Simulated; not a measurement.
# KNbO3 (Amm2): the dielectric response by several routes

How strongly does KNbO3 (Amm2) screen? Routes: perturbation theory, a sum over states and the RPA step of G0W0.

Program: an electronic-structure code. Level of theory: linear response on LDA, plane waves, PAW. Results are calculated unless marked as measured.

### 1. The starting structure

It takes space group Amm2 (No. 38, orthorhombic). Conventional cell: a = 3.971 Å, b = 5.697 Å, c = 5.720 Å, α = 90.00°, β = 90.00°, γ = 90.00°. K has 12 O at 2.73 to 2.99 Å nearest. Nearest to Nb lie 6 O at 1.88 to 2.16 Å. Nearest to O lie 2 Nb at 1.99 Å and 4 K at 2.73 to 2.99 Å. O has 2 Nb at 1.88 to 2.16 Å and 4 K at 2.78 to 2.89 Å nearest. Farther neighbours and most contacts between anions are not listed.

Geometry: measured cell, ions relaxed with LDA. The runs that relaxed it are not among those shown. The default PAW set here is soft_2. Its files were made with PBE.

### 2. Response to a homogeneous field

ε∞ sets how strongly the crystal screens. Perturbation theory gives it with local fields and without a sum over empty bands.

This step: dielectric response by perturbation theory, LDA, plane waves, PAW.

The input, input.yaml:

```yaml
crystal:
  lattice:
    - [3.971, 0.0, 0.0]
    - [0.0, 2.8485, 2.86]
    - [0.0, -2.8485, 2.86]
  atoms:
    - { symbol: K, position: [0.5, 0.5108966828, 0.5108966828] }
    - { symbol: Nb, position: [0.0, -0.0002492975, -0.0002492975] }
    - { symbol: O, position: [0.5, 0.0333973581, 0.0333973581] }
    - { symbol: O, position: [0.0, 0.5347895256, 0.0291657309] }
    - { symbol: O, position: [0.0, 0.0291657309, 0.5347895256] }
kpoints:
  mp_grid: { grid: [6, 6, 6] }
hamiltonian:
  xc: lda
scf:
  occupations: { method: fixed }
dielectric: {}
```

Launch:

```bash
$ dft run input.yaml --threads 3 --pin off --max-ram 92160MiB --backend cuda --events-out ev --progress --plain --runs-dir out --devices 1 --max-vram 13GiB  # rebuilt from the run's record
```

Numbers of over 12 decimals in the logs are rounded to 6 here.

The log of the run:

```text
GPUs: using 1 of 1 available (devices: 1).
Engine: dft, x86_64-unknown-linux-gnu
Pseudopotentials: kind: paw
Pseudopotential: K, paw, valence charge 9, recommended cutoff 420 eV (normal), K.paw
Pseudopotential: Nb, paw, valence charge 13, recommended cutoff 420 eV (normal), Nb.paw
Pseudopotential: O, paw, valence charge 6, recommended cutoff 420 eV (normal), O.paw
Functional definition: SPW92
  exchange = slater_x
  correlation = pw_c
device memory: the entry about to start is reckoned to put 2.2 GiB on a device that reports 26.0 GiB free (of which the cap on the GPU budget leaves the run 13.0 GiB)
GPU FFT provider: cuFFT
GPU libraries: cuBLAS 13.8.2, cuFFT 12.4.0, cuSOLVER 12.3.4
Crystal: 5 atoms, lattice volume = 64.701 Å³
Basis set: ecut = 420 eV, 1277 PW (Γ), exchange–correlation on 54×54×54 points (8 copies of the dense FFT grid, shifted against one another)
Bands: 25, of which v1, the nominal top of the filled ones, is band 20 counted from 1 (19 counted from 0)
Symmetry: 4 space group operations
k-points: 112 of 216 (irreducible under 1 space group operation, time reversal used)
Non-local potential: K, projectors of the file, l = 0: 3, l = 1: 2, l = 2: 2
Non-local potential: Nb, projectors of the file, l = 0: 3, l = 1: 2, l = 2: 2, l = 3: 1
Non-local potential: O, projectors of the file, l = 0: 2, l = 1: 2, l = 2: 1
PAW form: soft (Blöchl's): semilocal exchange-correlation on the pseudo side does not see the compensation charge
PAW frozen core: K, regenerated for the run's functional, and the local potential with it (the file was generated under x = pbe(κ = 0.804, μ = 0.219515), c = pbe(β = 0.066725))
PAW frozen core: Nb, regenerated for the run's functional, and the local potential with it (the file was generated under x = pbe(κ = 0.804, μ = 0.219515), c = pbe(β = 0.066725))
PAW frozen core: O, regenerated for the run's functional, and the local potential with it (the file was generated under x = pbe(κ = 0.804, μ = 0.219515), c = pbe(β = 0.066725))
PAW one-centre angular grid: K, 110 points (default); XC on 64 Gauss nodes
PAW one-centre angular grid: Nb, 590 points (default); XC on 64 Gauss nodes
PAW one-centre angular grid: O, 110 points (default); XC on 64 Gauss nodes
Initial density: superposition of atomic densities (neutral atoms: chi_scale 0, normalization atom), corrected by the library's trained network
Initial wavefunctions: pseudopotential atomic-orbital guess
GPU buffer pool allocated for 19683 grid points (all kernels)
GPU transforms: local potential and band sums: pruned to the plane-wave sphere, on 27×27×27
Functional: x = slater, c = lda
SCF iter   1: F=—  HF=-7610.302434 eV  |F-HF|=—  |Δ(HF+E_count)|=         —  Δρ=1.89e-2  dr2=2.13e-1  ethr=1.77e-3  ⟨swp⟩=4.8  Hψ=11740  notcnv=0  defer=295
preconditioner: auto → Resta (q_TF=auto, 2.518 Å⁻¹)  ε∞=5.3  [insulator: Δε(μ)=1.719 eV  Ē_g=12.235 eV  n_scr=18 (ndim 8)  ℏωp=25.3 eV  f_vac=0.015  ε∞_Penn≈5.3]
SCF iter   2: F=—  HF=-7610.262694 eV  |F-HF|=—  |Δ(HF+E_count)|=   3.97e-2  Δρ=7.79e-3  dr2=3.00e-2  ethr=5.31e-4  ⟨swp⟩=2.1  Hψ=5008  notcnv=0  defer=290
SCF iter   3: F=—  HF=-7610.256560 eV  |F-HF|=—  |Δ(HF+E_count)|=   6.13e-3  Δρ=2.94e-3  dr2=3.84e-3  ethr=7.51e-5  ⟨swp⟩=2.0  Hψ=4137  notcnv=0  defer=332
SCF iter   4: F=—  HF=-7610.255437 eV  |F-HF|=—  |Δ(HF+E_count)|=   1.12e-3  Δρ=4.84e-4  dr2=1.34e-4  ethr=9.61e-6  ⟨swp⟩=2.5  Hψ=4662  notcnv=0  defer=336
SCF iter   5: F=—  HF=-7610.255378 eV  |F-HF|=—  |Δ(HF+E_count)|=   5.87e-5  Δρ=3.90e-4  dr2=8.30e-5  ethr=3.36e-7  ⟨swp⟩=2.0  Hψ=4293  notcnv=0  defer=131
SCF iter   6: F=—  HF=-7610.255387 eV  |F-HF|=—  |Δ(HF+E_count)|=   8.57e-6  Δρ=6.05e-5  dr2=2.61e-6  ethr=2.08e-7  ⟨swp⟩=2.0  Hψ=4124  notcnv=0  defer=112
SCF iter   7: F=—  HF=-7610.255511 eV  |F-HF|=—  |Δ(HF+E_count)|=   1.25e-4  Δρ=1.97e-5  dr2=2.74e-7  ethr=6.51e-9  ⟨swp⟩=2.5  Hψ=4183  notcnv=0  defer=112
SCF iter   8: F=—  HF=-7610.255511 eV  |F-HF|=—  |Δ(HF+E_count)|=   4.48e-9  Δρ=3.75e-6  dr2=7.94e-9  ethr=6.84e-10  ⟨swp⟩=2.8  Hψ=4062  notcnv=0  defer=112
SCF iter   9: F=-7610.255511 eV  HF=-7610.255511 eV  |F-HF|=2.55e-11  |Δ(HF+E_count)|=  4.37e-11  Δρ=4.16e-7  dr2=7.24e-11  ethr=1.00e-12  ⟨swp⟩=7.4  Hψ=13329  notcnv=0
SCF 1 converged in 9 iterations: F = -7610.255511 eV  dr2 = 7.24e-11
  greatest PAW one-centre occupation: 0.998 electrons in one spin orbital (limit 2), on the Nb atom at site 1 (counted from 0), in its partial waves of l = 0
the response reads at least the filled bands of the reference SCF and the lowest empty band at each k-point, and that SCF's band table does not vouch for those bands. The notice of the band table in this run's record says why
device memory: the entry about to start is reckoned to put 0.3 GiB on a device that reports 26.0 GiB free (of which the cap on the GPU budget leaves the run 12.9 GiB)
NSCF: frozen V_eff on 1 k-points
device memory: the entry about to start is reckoned to put 0.3 GiB on a device that reports 26.0 GiB free (of which the cap on the GPU budget leaves the run 12.9 GiB)
NSCF: frozen V_eff on 1 k-points
device memory: the entry about to start is reckoned to put 0.1 GiB (of the 0.1 GiB reckoned in all, the device holds 0.1 GiB already) on a device that reports 26.0 GiB free (of which the cap on the GPU budget leaves the run 12.9 GiB)
device memory: the entry about to start is reckoned to put 1.1 GiB (of the 1.1 GiB reckoned in all, the device holds 0.1 GiB already) on a device that reports 26.0 GiB free (of which the cap on the GPU budget leaves the run 12.9 GiB)
DFPT response loops at Γ: preconditioner auto → none (the input reference at scf.mixing.eps_inf says where Resta's filter doesn't serve); β = 0.50; Broyden in place of MSR1
── the response to a field inside a basis, on 8×8×8 k-points: an SCF that follows is theirs, and a resumed run solves both again ──
device memory: the entry about to start is reckoned to put 0.2 GiB on a device that reports 28.0 GiB free (of which the cap on the GPU budget leaves the run 12.9 GiB)
GPU FFT provider: cuFFT
GPU libraries: cuBLAS 13.8.2, cuFFT 12.4.0, cuSOLVER 12.3.4
Bands: 21, of which v1, the nominal top of the filled ones, is band 20 counted from 1 (19 counted from 0)
k-points: 80 of 512 (time reversal used)
Initial density: handed on by an earlier stage of this run
Initial wavefunctions: pseudopotential atomic-orbital guess (no wavefunctions were taken with the density)
GPU buffer pool allocated for 19683 grid points (all kernels)
GPU transforms: band sums: pruned to the plane-wave sphere, on 27×27×27
Eigensolver: Dense (80 Hₖ)
SCF iter   1: F=—  HF=-7610.259893 eV  |F-HF|=—  |Δ(HF+E_count)|=         —  Δρ=7.08e-4  dr2=5.74e-5  ethr=1.00e-1
preconditioner: auto → Resta (q_TF=auto, 2.518 Å⁻¹)  ε∞=7.1  [insulator: Δε(μ)=2.207 eV  Ē_g=10.280 eV  n_scr=18 (ndim 8)  ℏωp=25.3 eV  f_vac=0.012  ε∞_Penn≈7.1]
SCF iter   2: F=—  HF=-7610.259877 eV  |F-HF|=—  |Δ(HF+E_count)|=   1.63e-5  Δρ=3.26e-4  dr2=2.18e-5  ethr=1.44e-7
SCF iter   3: F=—  HF=-7610.259873 eV  |F-HF|=—  |Δ(HF+E_count)|=   3.32e-6  Δρ=1.56e-4  dr2=2.58e-6  ethr=5.44e-8
SCF iter   4: F=-7610.259873 eV  HF=-7610.259873 eV  |F-HF|=5.30e-8  |Δ(HF+E_count)|=   5.34e-7  Δρ=1.15e-5  dr2=7.84e-8  ethr=6.44e-9
SCF 1 converged in 4 iterations: F = -7610.259873 eV  dr2 = 7.84e-8
device memory: the entry about to start is reckoned to put 0.1 GiB (of the 0.1 GiB reckoned in all, the device holds 0.1 GiB already) on a device that reports 27.4 GiB free (of which the cap on the GPU budget leaves the run 12.9 GiB)
device memory: the entry about to start is reckoned to put 1.6 GiB on a device that reports 26.1 GiB free (of which the cap on the GPU budget leaves the run 12.9 GiB)
DFPT response loops at Γ: mixed as the last ones told, above
SCF converged after 9 iterations
Free energy (F): -7610.255511 eV
Harris-Foulkes:  -7610.255511 eV  (|F-HF|=2.55e-11)
Internal energy: -7610.255511 eV  (E = F + TS)
E sigma→0 (E₀):  -7610.255511 eV
Fermi energy:    7.870803 eV
--- Per-component energies (eV) ---
  E_band       = -236.755164
  E_kinetic    = 1170.597315
  E_local      = -2408.465123  (includes V_loc(G=0)·N_el)
  E_nonlocal   = 283.709122
  E_hartree    = 811.728021
  E_xc         = -525.611520
  E_vxc        = -656.722531  (∫ρ·V_xc dr)
  E_paw        = -4147.150547  (= ΣΔE_a)
  E_vpaw       = -249.337365  (= ΣTr[D̂ρ^β])
  E_aug_tail   = 0.007423  (compensation charges beyond the density's cutoff)
  E_ewald      = -2796.044160
  E_core_change = 0.973959  (= ΣΔE_core)
  E_smearing   = -0.000000  (= −TS)
  E_closure    = 0.000000  (closes the sum)
  Σ components = -7610.255511   (vs F -7610.255511, Δ=0.00e0)
--- Band table (eV; the first three rows and the last of 112) ---
  k-point 0: bands = [... 16 lower, 6.7251, 6.7272, 6.8941, 7.0227, 9.8351, 10.1831, 10.2691, 13.6689, ... 1 higher]
  k-point 1: bands = [... 16 lower, 6.5687, 6.6662, 6.7097, 6.9870, 9.9978, 10.6345, 10.6828, 13.6926, ... 1 higher]
  k-point 2: bands = [... 16 lower, 6.0831, 6.4131, 6.6832, 6.9641, 10.0798, 11.6802, 11.6977, 13.6918, ... 1 higher]
  k-point 111: bands = [... 16 lower, 4.0721, 7.7389, 7.8469, 7.8708, 13.1397, 13.2360, 13.3919, 16.4020, ... 1 higher]
--- Dielectric response (ions clamped): 3 representative field directions + reference, inside a basis on a mesh of 512 k-points (Σ response iterations 18) ---
  ε∞ (high-frequency dielectric tensor):
        5.960007    -0.000000     0.000000
       -0.000000     5.445834    -0.000000
        0.000000    -0.000000     5.076540
  Born effective charges Z* (e; rows j = field, columns β = displacement):
    site 0:
         1.14170   -0.00000    0.00000
        -0.00000    1.18369   -0.00000
         0.00000   -0.00000    1.16168
    site 1:
         8.88195   -0.00000    0.00000
        -0.00000    7.94949    0.00000
         0.00000   -0.00000    7.04471
    site 2:
        -6.81827    0.00000    0.00000
         0.00000   -1.46408   -0.00000
         0.00000   -0.00000   -1.51154
    site 3:
        -1.60269    0.00000   -0.00000
        -0.00000   -3.83455   -2.23800
        -0.00000   -2.06879   -3.34742
    site 4:
        -1.60269    0.00000   -0.00000
         0.00000   -3.83455    2.23800
        -0.00000    2.06879   -3.34742
  Z* charge neutrality: 6.429e-4 e pre-enforcement
  solved inside a basis spanned on kpoints, on 8×8×8 k-points, its susceptibility summed on 10×10×10: ε∞ is read to err by 1.7e-2, Z* by 3.9e-2 e (field_mesh: kpoints solves on kpoints); Z* is corrected for what the basis lacks
```

It took 25 s on 1 × NVIDIA H100 80GB HBM3 (shared by 6 runs) with 3 threads of AMD EPYC 7R13 (Zen 3), shared host; peak memory 1.7 GiB; 45 s of CPU time.

In the SCF lines HF is the Harris–Foulkes energy and dr2 the Hartree energy of the density residual, in eV; the loop may stop once dr2 is under the threshold and the program's other checks hold. Hψ counts applications of the Hamiltonian.

This step gave:

- stated error of ε∞: 0.017

One over ε∞ averages 0.18, somewhat under the quarter of exact exchange in PBE0.

High-frequency dielectric tensor:

```
5.96 0.00 0.00
0.00 5.45 0.00
0.00 0.00 5.08
```

Born effective charge (e), principal values of the symmetric part by kind of site:

| atom | atoms with these values | low | middle | high | mean |
| --- | --- | --- | --- | --- | --- |
| K1 | 1 | 1.14 | 1.16 | 1.18 | 1.16 |
| Nb2 | 1 | 7.04 | 7.95 | 8.88 | 7.96 |
| O3 | 1 | -6.82 | -1.51 | -1.46 | -3.26 |
| O4 | 2 | -5.76 | -1.60 | -1.42 | -2.93 |

In full for Nb2:

```
8.88 0.00 0.00
0.00 7.95 0.00
0.00 0.00 7.04
```

### 3. Independent-particle spectrum

The independent-particle spectrum shows where the oscillator strength lies, before excitons and local fields.

This step: independent-particle optics on LDA, plane waves, PAW.

Changes to input.yaml since step 2:

```diff
@@ -17,2 +17,4 @@
   occupations: { method: fixed }
-dielectric: {}
+  n_extra_bands: 44
+output:
+  optics: { e_range: [0, 25], de: 0.1, sigma: 0.2 }
```

The log of the run:

```text
[...]
GPUs: using 1 of 1 available (devices: 1).
[...]
GPU FFT provider: cuFFT
GPU libraries: cuBLAS 13.8.2, cuFFT 12.4.0, cuSOLVER 12.3.4
Crystal: 5 atoms, lattice volume = 64.701 Å³
Basis set: ecut = 420 eV, 1277 PW (Γ)
Bands: 64, of which v1, the nominal top of the filled ones, is band 20 counted from 1 (19 counted from 0)
Symmetry: 4 space group operations
[...]
k-points: 52 of 216 (time reversal used)
[...]
GPU buffer pool allocated for 19683 grid points (all kernels)
[...]
SCF iter   1: F=—  HF=-7610.302677 eV  |F-HF|=—  |Δ(HF+E_count)|=         —  Δρ=1.88e-2  dr2=2.10e-1  ethr=1.77e-3  ⟨swp⟩=4.0  Hψ=12121  notcnv=0  defer=2104
[...]
SCF iter  10: F=-7610.255509 eV  HF=-7610.255509 eV  |F-HF|=0.00e0  |Δ(HF+E_count)|=  6.55e-11  Δρ=6.03e-8  dr2=1.77e-12  ethr=1.00e-12  ⟨swp⟩=11.5  Hψ=23130  notcnv=0
SCF 1 converged in 10 iterations: F = -7610.255509 eV  dr2 = 1.77e-12
[...]
Optics k sum: 0 of 52 k-points
Optics k sum: 3 of 52 k-points
[...]
Optics k sum: 52 of 52 k-points
[...]
SCF converged after 10 iterations
Free energy (F): -7610.255509 eV
[...]
Internal energy: -7610.255509 eV  (E = F + TS)
E sigma→0 (E₀):  -7610.255509 eV
Fermi energy:    7.870803 eV
[...]
--- Band table (eV; the first three rows and the last of 52) ---
  k-point 0: bands = [... 16 lower, 6.7251, 6.7272, 6.8941, 7.0227, 9.8351, 10.1831, 10.2691, 13.6689, ... 40 higher]
  k-point 1: bands = [... 16 lower, 6.5687, 6.6662, 6.7097, 6.9870, 9.9978, 10.6345, 10.6828, 13.6926, ... 40 higher]
  k-point 2: bands = [... 16 lower, 6.0831, 6.4131, 6.6832, 6.9641, 10.0798, 11.6802, 11.6977, 13.6918, ... 40 higher]
  k-point 51: bands = [... 16 lower, 4.0721, 7.7389, 7.8469, 7.8708, 13.1397, 13.2360, 13.3919, 16.4020, ... 40 higher]
```

Run time: 65 s. Hardware: 1 × NVIDIA H100 80GB HBM3 (shared by 6 runs) with 3 threads; peak memory 1.5 GiB; 2.2 min of CPU time.

This step gave:

| Item | Value |
| --- | --- |
| ε∞ without local fields (xx, yy, zz) | 6.169, 5.954, 5.547 |
| electrons in the f-sum (xx, yy, zz) | 28.50, 28.48, 28.49 |
| bands in the explicit sum (the static value is completed to all bands) | 64 |

The sum gives ε∞ = 6.17, 5.95 and 5.55 without local fields.

The ε₂ has structure finer than the step of the table below, so its rows give means over 1 eV, whole bins alone (the curve runs from 0 to 25 eV). Peaks (eV: height): xx 5.1: 9.24, 8.3: 4.50, 21.7: 4.43; yy 5.2: 10.0, 8.1: 5.32, 20.2: 3.05, 21.7: 4.37; zz 5.2: 8.61, 8.1: 5.06, 20.2: 3.06, 21.7: 4.12.

Independent particles, no local fields, Gaussian width 0.2 eV. Table of ε₂ by photon energy; means over each step:

| photon energy (eV) | xx | yy | zz |
| --- | --- | --- | --- |
| 2 | 3.6e-4 | 1.8e-5 | 0 |
| 3 | 3.45 | 1.05 | 0.809 |
| 4 | 7.39 | 7.27 | 5.83 |
| 5 | 8.08 | 8.94 | 7.81 |
| 6 | 1.77 | 2.26 | 2.20 |
| 7 | 1.41 | 2.23 | 2.40 |
| 8 | 3.53 | 4.51 | 4.30 |
| 9 | 3.95 | 3.85 | 4.04 |
| 10 | 3.36 | 3.40 | 3.42 |
| 11 | 2.26 | 2.22 | 2.16 |
| 12 | 2.02 | 1.91 | 2.03 |
| 13 | 1.88 | 2.02 | 1.90 |
| 14 | 1.51 | 1.47 | 1.50 |
| 15 | 0.942 | 1.04 | 0.996 |
| 16 | 1.02 | 1.01 | 1.05 |
| 17 | 1.24 | 1.14 | 1.19 |
| 18 | 1.30 | 1.19 | 1.25 |
| 19 | 1.89 | 1.69 | 1.82 |
| 20 | 2.91 | 2.89 | 2.95 |
| 21 | 2.67 | 2.61 | 2.69 |
| 22 | 2.89 | 2.99 | 2.82 |
| 23 | 1.18 | 1.20 | 1.16 |
| 24 | 1.03 | 0.959 | 1.04 |

(Continued in part 2 of 2.)

[Paths, hosts, dates, memory and timing lines, banners, echoed tables and standing remarks are left out of the program output.]

[Logs are printed without paths, hosts, clocks, repeated set-up lines and the standing remarks that a program may print on its own settings, such as how far it seeks lower states.]

[Runs of the session that timed out or met a known fault of the program may be left out.]

[Cells called generated may have been cut or substituted from an entry of the Crystallography Open Database or the Materials Project.]

[Hosts, paths, dates, database ids (printed as entryN), source tags and the programs' standing remarks are cut or masked in the printed files.]
